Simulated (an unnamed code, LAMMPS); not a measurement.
## An extra electron or hole in amorphous 64SiO2-25Y2O3-11Al2O3 (mol %) (164 atoms)

Aim: add and remove one electron in amorphous 64SiO2-25Y2O3-11Al2O3 (mol %) (164 atoms), with atoms held and relaxed, and read trapping energy and localisation.

Calculated with the unnamed code; Kohn-Sham DFT, PBE, PAW (set soft_1), plane waves.

## (1) Starting point

The cell holds 164 atoms: 28 Si, 22 Y, 10 Al and 104 O. Its edges and angles: a = 13.147 Å, b = 13.147 Å, c = 13.147 Å, α = 90.0°, β = 90.0°, γ = 90.0°. 164 atoms (28 Si, 22 Er, 10 Al, 104 O) placed at random at 4.5 g/cm³, melted at 5000 K for 10 ps at fixed volume with the Morse and Coulomb pair potential with partial charges (Pedone, Malavasi, Menziani, Cormack and Segre, J. Phys. Chem. B 110, 11780 (2006)). Quenched from 5000 K to 300 K at 1000 K/ps and fixed volume, held 10 ps at zero pressure, then minimised at fixed cell. Then Er was replaced by Y and the cell scaled by 1.01 (the potential has no terms for the new elements, so the cell is a start for a DFT relaxation).

Limits known from the start: The quench rate of 1000 K/ps is many orders above laboratory rates, so the cell is likely richer in defects and strain than a real sample. The starting topology of bonds comes from the classical model, and needn't be the one that DFT or experiment would give. Sampling is at Γ alone, for a cell whose shortest periodic width is 13 Å.

## (2) Single point at the start

The forces at the start show how far the geometry lies from a minimum of this functional.

The input, input.yaml:

```yaml
crystal:
  lattice:
    - [13.14731, 0.0, 0.0]
    - [0.0, 13.14731, 0.0]
    - [0.0, 0.0, 13.14731]
  atoms:
    - { symbol: Si, position: [0.63427, 0.84123, 0.8284] }
    - { symbol: Si, position: [0.5122, 0.49751, 0.12167] }
    - { symbol: Si, position: [0.74984, 0.04089, 0.17451] }
    - { symbol: Si, position: [0.09777, 0.00116, 0.98084] }
    - { symbol: Si, position: [0.72636, 0.72789, 0.21095] }
    - { symbol: Si, position: [0.22921, 0.50368, 0.54949] }
    - { symbol: Si, position: [0.79137, 0.93829, 0.96056] }
    - { symbol: Si, position: [0.30674, 0.69947, 0.03074] }
    - { symbol: Si, position: [0.80519, 0.60814, 0.5441] }
    - { symbol: Si, position: [0.77907, 0.43524, 0.71765] }
    - { symbol: Si, position: [0.71871, 0.20192, 0.42082] }
    - { symbol: Si, position: [0.92336, 0.94568, 0.54538] }
    - { symbol: Si, position: [0.35391, 0.21623, 0.70352] }
    - { symbol: Si, position: [0.84208, 0.7941, 0.70277] }
    - { symbol: Si, position: [0.95749, 0.80571, 0.19029] }
    - { symbol: Si, position: [0.32355, 0.25092, 0.98673] }
    - { symbol: Si, position: [0.89828, 0.30753, 0.30702] }
    - { symbol: Si, position: [0.11637, 0.80997, 0.54821] }
    - { symbol: Si, position: [0.36034, 0.16236, 0.461] }
    - { symbol: Si, position: [0.29763, 0.61115, 0.25735] }
    - { symbol: Si, position: [0.22682, 0.98508, 0.18748] }
    - { symbol: Si, position: [0.55801, 0.03647, 0.50601] }
    - { symbol: Si, position: [0.49472, 0.07961, 0.94672] }
    - { symbol: Si, position: [0.42152, 0.77678, 0.38826] }
    - { symbol: Si, position: [0.82818, 0.13982, 0.84686] }
    - { symbol: Si, position: [0.65539, 0.23579, 0.98635] }
    - { symbol: Si, position: [0.33903, 0.84267, 0.59647] }
    - { symbol: Si, position: [0.02746, 0.66556, 0.71755] }
    - { symbol: "Y", position: [0.00122, 0.43442, 0.57215] }
    - { symbol: "Y", position: [0.14409, 0.24401, 0.13596] }
    - { symbol: "Y", position: [0.23181, 0.98259, 0.74583] }
    - { symbol: "Y", position: [0.11036, 0.19775, 0.81765] }
    [... 126 atom lines left out ...]
    - { symbol: O, position: [0.93754, 0.17826, 0.81059] }
    - { symbol: O, position: [0.83425, 0.02421, 0.88709] }
    - { symbol: O, position: [0.34372, 0.00906, 0.18657] }
    - { symbol: O, position: [0.81895, 0.01028, 0.27156] }
    - { symbol: O, position: [0.50462, 0.71144, 0.45508] }
    - { symbol: O, position: [0.20682, 0.96696, 0.05316] }
kpoints:
  mp_grid: { grid: [1, 1, 1] }
hamiltonian:
  xc: pbe
  pseudopotentials: { kind: paw, paw: { folder: soft_1 } }
scf:
  occupations: { method: gaussian, width: 0.025 }
output:
  forces: true
```

Run with:

```
$ dft run input.yaml --threads 4 --pin off --max-ram 15872MiB --backend cpu --events-out ev --progress --plain --runs-dir out
```

Numbers of over 12 decimals in the logs are rounded to 6 here.

Output:

```text
[...]
Pseudopotentials: kind: paw
Pseudopotential: Si, paw, valence charge 4, recommended cutoff 420 eV (normal), soft_1/Si.paw
Pseudopotential: Y, paw, valence charge 11, recommended cutoff 420 eV (normal), soft_1/Y.paw
Pseudopotential: Al, paw, valence charge 3, recommended cutoff 420 eV (normal), soft_1/Al.paw
Pseudopotential: O, paw, valence charge 6, recommended cutoff 420 eV (normal), soft_1/O.paw
[... 5 lines on functional and potentials left out ...]
Crystal: 164 atoms, lattice volume = 2272.536 Å³
Basis set: ecut = 420 eV, 44299 PW (Γ), exchange–correlation on 180×180×180 points (8 copies of the dense FFT grid, shifted against one another)
Bands: 668, of which v1, the nominal top of the filled ones, is band 504 counted from 1 (503 counted from 0)
Symmetry: 1 space group operations
Space group: P1 (ITA 1), of the structure as read, at distance tolerance 1.3e-4 Å
k-points: 1
[... 9 lines on functional and potentials left out ...]
Initial density: superposition of atomic densities (chi_scale 0.1, normalization cell, long waves 51 % of neutral atoms (reshape's long-wave potential 1.51 eV rms, cloud 2.56 Å wide))
Initial wavefunctions: pseudopotential atomic-orbital guess
[...]
SCF iter   1: F=—  HF=-167160.003961 eV  |F-HF|=—  |Δ(HF+E_count)|=         —  Δρ=8.78e-2  dr2=2.45e2  ethr=3.10e-3  ⟨swp⟩=6.0  Hψ=2486  notcnv=0  defer=149
preconditioner: auto → Resta (q_TF=auto, 2.383 Å⁻¹)  ε∞=4.1  [insulator: Δε(μ)=0.115 eV  Ē_g=12.741 eV  σ=0.025 eV  W_gap=1.00  n_scr=484 (ndim 8)  ℏωp=22.5 eV  f_vac=0.027  D(μ)=0.47/eV (n_scr^D=0)  ε∞_Penn≈4.1]
SCF iter   2: F=—  HF=-167100.727711 eV  |F-HF|=—  |Δ(HF+E_count)|=    5.93e1  Δρ=3.97e-2  dr2=5.28e1  ethr=3.10e-3  ⟨swp⟩=3.0  Hψ=1246  notcnv=0  defer=155
SCF iter   3: F=—  HF=-167089.048008 eV  |F-HF|=—  |Δ(HF+E_count)|=    1.17e1  Δρ=1.73e-2  dr2=1.27e1  ethr=3.10e-3  ⟨swp⟩=4.0  Hψ=1195  notcnv=0  defer=72
automatic band count: iteration 3 solves 584 bands in place of 668: the levels show a gap, and the empty bands left out lie too high to hold charge; the band table lists the bands solved (type scf.n_extra_bands for more)
SCF iter   4: F=—  HF=-167086.626855 eV  |F-HF|=—  |Δ(HF+E_count)|=    2.42e0  Δρ=8.02e-3  dr2=1.37e0  ethr=1.26e-3  ⟨swp⟩=6.0  Hψ=1537  notcnv=0  defer=72
SCF iter   5: F=—  HF=-167086.681348 eV  |F-HF|=—  |Δ(HF+E_count)|=   5.45e-2  Δρ=4.48e-3  dr2=4.97e-1  ethr=1.36e-4  ⟨swp⟩=3.0  Hψ=852  notcnv=0  defer=72
[...]
SCF iter  14: F=—  HF=-167086.748394 eV  |F-HF|=—  |Δ(HF+E_count)|=   4.93e-7  Δρ=2.76e-6  dr2=1.67e-7  ethr=1.34e-10  ⟨swp⟩=2.0  Hψ=859  notcnv=0  defer=72
SCF iter  15: F=-167086.748394 eV  HF=-167086.748394 eV  |F-HF|=9.26e-9  |Δ(HF+E_count)|=   6.51e-8  Δρ=1.64e-6  dr2=5.88e-8  ethr=9.92e-12  ⟨swp⟩=4.0  Hψ=1877  notcnv=0
SCF 1 converged in 15 iterations: F = -167086.748394 eV  dr2 = 5.88e-8
[...]
SCF converged after 15 iterations
Free energy (F): -167086.748394 eV
Harris-Foulkes:  -167086.748394 eV  (|F-HF|=9.26e-9)
Internal energy: -167086.748394 eV  (E = F + TS)
E sigma→0 (E₀):  -167086.748394 eV
Fermi energy:    7.211310 eV
--- Per-component energies (eV) ---
[...]
Σ components = -167086.748394   (vs F -167086.748394, Δ=0.00e0)
--- Forces (eV/Å), atoms counted from 1 ---
  atom   1  Si     2.47567888    -0.18673579     0.96590734
  atom   2  Si     0.02769749     0.26270697    -0.18274592
  atom   3  Si     0.44386780     0.50495793     0.07524088
  atom   4  Si     0.56841611    -0.08070024     1.11935589
[...]
atom 164  O      0.28919858     0.03847593     0.09188637
  max |Σ_I F_I| component: 1.49e-4 eV/Å
```

Run time: 32 s. Hardware: 4 threads of Intel Xeon Platinum 8375C at 2.90GHz (Ice Lake), shared host; peak memory 3.8 GiB.

The r.m.s. force at the start is 0.78 eV/Å.

## (3) Relaxation

With the cell held, the atoms are moved downhill towards a nearby minimum.

The input, input.yaml:

```yaml
crystal:
  lattice:
    - [13.14731, 0.0, 0.0]
    - [0.0, 13.14731, 0.0]
    - [0.0, 0.0, 13.14731]
  atoms:
    [... the 164 atom lines of step 2 ...]
kpoints:
  mp_grid: { grid: [1, 1, 1] }
hamiltonian:
  xc: pbe
  pseudopotentials: { kind: paw, paw: { folder: soft_1 } }
scf:
  occupations: { method: gaussian, width: 0.025 }
output:
  forces: true
relax:
  f_tol: 0.05
  max_steps: 120
```

Output:

```text
[...]
Crystal: 164 atoms, lattice volume = 2272.536 Å³
Basis set: ecut = 420 eV, 44299 PW (Γ), exchange–correlation on 180×180×180 points (8 copies of the dense FFT grid, shifted against one another)
Bands: 668, of which v1, the nominal top of the filled ones, is band 504 counted from 1 (503 counted from 0)
Symmetry: 1 space group operations
[...]
k-points: 1
[...]
SCF iter   1: F=—  HF=-167160.003961 eV  |F-HF|=—  |Δ(HF+E_count)|=         —  Δρ=8.78e-2  dr2=2.45e2  ethr=3.10e-3  ⟨swp⟩=6.0  Hψ=2486  notcnv=0  defer=149
[...]
SCF iter  11: F=—  HF=-167086.748388 eV  |F-HF|=—  |Δ(HF+E_count)|=   1.41e-4  Δρ=5.07e-5  dr2=5.20e-5  ethr=1.05e-8  ⟨swp⟩=2.0  Hψ=907  notcnv=0  defer=156
SCF iter  12: F=-167086.748393 eV  HF=-167086.748391 eV  |F-HF|=1.92e-6  |Δ(HF+E_count)|=   3.77e-6  Δρ=1.08e-5  dr2=3.11e-6  ethr=5.16e-9  ⟨swp⟩=3.0  Hψ=1592  notcnv=0
SCF 1 converged in 12 iterations: F = -167086.748393 eV  dr2 = 3.11e-6
[...]
relax step   1: F+E_penalty+E_count = -167086.74839324 eV  Δ(F+E_penalty+E_count) = +0.000e0 eV  max|allowed force component| = 2.515e0 eV/Å  Δτ_max = 0.0000 Å  (12 SCF iters, dr2 threshold 6.25e-5 eV, accepted)
[...]
relax step   2: F+E_penalty+E_count = -167090.64699981 eV  Δ(F+E_penalty+E_count) = -3.899e0 eV  max|allowed force component| = 1.605e0 eV/Å  Δτ_max = 0.1948 Å  (8 SCF iters, dr2 threshold 1.00e-4 eV, accepted)
[...]
relax step   3: F+E_penalty+E_count = -167091.87522405 eV  Δ(F+E_penalty+E_count) = -1.228e0 eV  max|allowed force component| = 1.007e0 eV/Å  Δτ_max = 0.1219 Å  (6 SCF iters, dr2 threshold 1.00e-4 eV, accepted)
relax step   4: F+E_penalty+E_count = -167092.67199307 eV  Δ(F+E_penalty+E_count) = -7.968e-1 eV  max|allowed force component| = 3.433e-1 eV/Å  Δτ_max = 0.2000 Å  (8 SCF iters, dr2 threshold 1.00e-4 eV, accepted)
relax step   5: F+E_penalty+E_count = -167092.86889778 eV  Δ(F+E_penalty+E_count) = -1.969e-1 eV  max|allowed force component| = 4.302e-1 eV/Å  Δτ_max = 0.2000 Å  (8 SCF iters, dr2 threshold 1.37e-5 eV, accepted)
relax step   6: F+E_penalty+E_count = -167092.95065774 eV  Δ(F+E_penalty+E_count) = -8.176e-2 eV  max|allowed force component| = 1.898e-1 eV/Å  Δτ_max = 0.0642 Å  (6 SCF iters, dr2 threshold 2.15e-5 eV, accepted)
relax step   7: F+E_penalty+E_count = -167093.05523175 eV  Δ(F+E_penalty+E_count) = -1.046e-1 eV  max|allowed force component| = 1.713e-1 eV/Å  Δτ_max = 0.2000 Å  (8 SCF iters, dr2 threshold 7.02e-6 eV, accepted)
relax step   8: F+E_penalty+E_count = -167093.07871512 eV  Δ(F+E_penalty+E_count) = -2.348e-2 eV  max|allowed force component| = 1.405e-1 eV/Å  Δτ_max = 0.0572 Å  (7 SCF iters, dr2 threshold 5.72e-6 eV, accepted)
relax step   9: F+E_penalty+E_count = -167093.04630144 eV  Δ(F+E_penalty+E_count) = +3.241e-2 eV  max|allowed force component| = 2.796e-1 eV/Å  Δτ_max = 0.2000 Å  (8 SCF iters, dr2 threshold 1.33e-5 eV, rejected (line search))
relax step  10: F+E_penalty+E_count = -167093.09727772 eV  Δ(F+E_penalty+E_count) = -1.856e-2 eV  max|allowed force component| = 1.631e-1 eV/Å  Δτ_max = 0.0465 Å  (11 SCF iters, accepted)
relax step  11: F+E_penalty+E_count = -167093.10964840 eV  Δ(F+E_penalty+E_count) = -1.237e-2 eV  max|allowed force component| = 3.645e-2 eV/Å  Δτ_max = 0.0673 Å  (6 SCF iters, dr2 threshold 1.79e-5 eV, accepted)
[...]
relax step  12: F+E_penalty+E_count = -167093.10964980 eV  Δ(F+E_penalty+E_count) = -1.400e-6 eV  max|allowed force component| = 3.638e-2 eV/Å  Δτ_max = 0.0000 Å  (5 SCF iters, accepted)
SCF converged after 5 iterations
Free energy (F): -167093.109650 eV
[...]
Internal energy: -167093.109650 eV  (E = F + TS)
E sigma→0 (E₀):  -167093.109650 eV
Fermi energy:    7.095572 eV
[...]
Σ components = -167093.109650   (vs F -167093.109650, Δ=0.00e0)
--- Forces (eV/Å), atoms counted from 1 ---
  atom   1  Si     0.02167605    -0.01608724    -0.00972527
  atom   2  Si     0.01561409     0.00809960     0.00909510
  atom   3  Si    -0.02254596     0.02155344    -0.01870540
  atom   4  Si    -0.01792372    -0.00410547    -0.00847185
[...]
atom 164  O      0.00391921     0.00416083    -0.00381059
  max |Σ_I F_I| component: 4.63e-5 eV/Å
--- Relaxed structure (12 steps of the walk, 11 accepted, 0 SCFs on fresh bases) ---
  F+E_penalty+E_count = -167093.10964980 eV   max|allowed force component| = 3.638e-2 eV/Å
  atoms:
    - { symbol: Si, position: [0.640730, 0.837868, 0.818643] }
    - { symbol: Si, position: [0.525041, 0.496814, 0.118985] }
    - { symbol: Si, position: [0.747011, 0.040157, 0.165937] }
    - { symbol: Si, position: [0.107540, 0.00169382, 0.980727] }
[...]
- { symbol: O, position: [0.213644, 0.971711, 0.055487] }
```

The job ended after 3.8 min (4 threads; peak memory 3.9 GiB).

The relaxation converged after 12 steps, 6.36 eV below its start, with a largest force component of 0.036 eV/Å.

[end of part 1 of 4]

[Logs are printed without paths, hosts, clocks, repeated set-up lines and the standing remarks that a program may print on its own settings, such as how far it seeks lower states.]

[Hosts, paths, dates, database ids (printed as entryN), source tags and the programs' standing remarks are cut or masked in the printed files.]
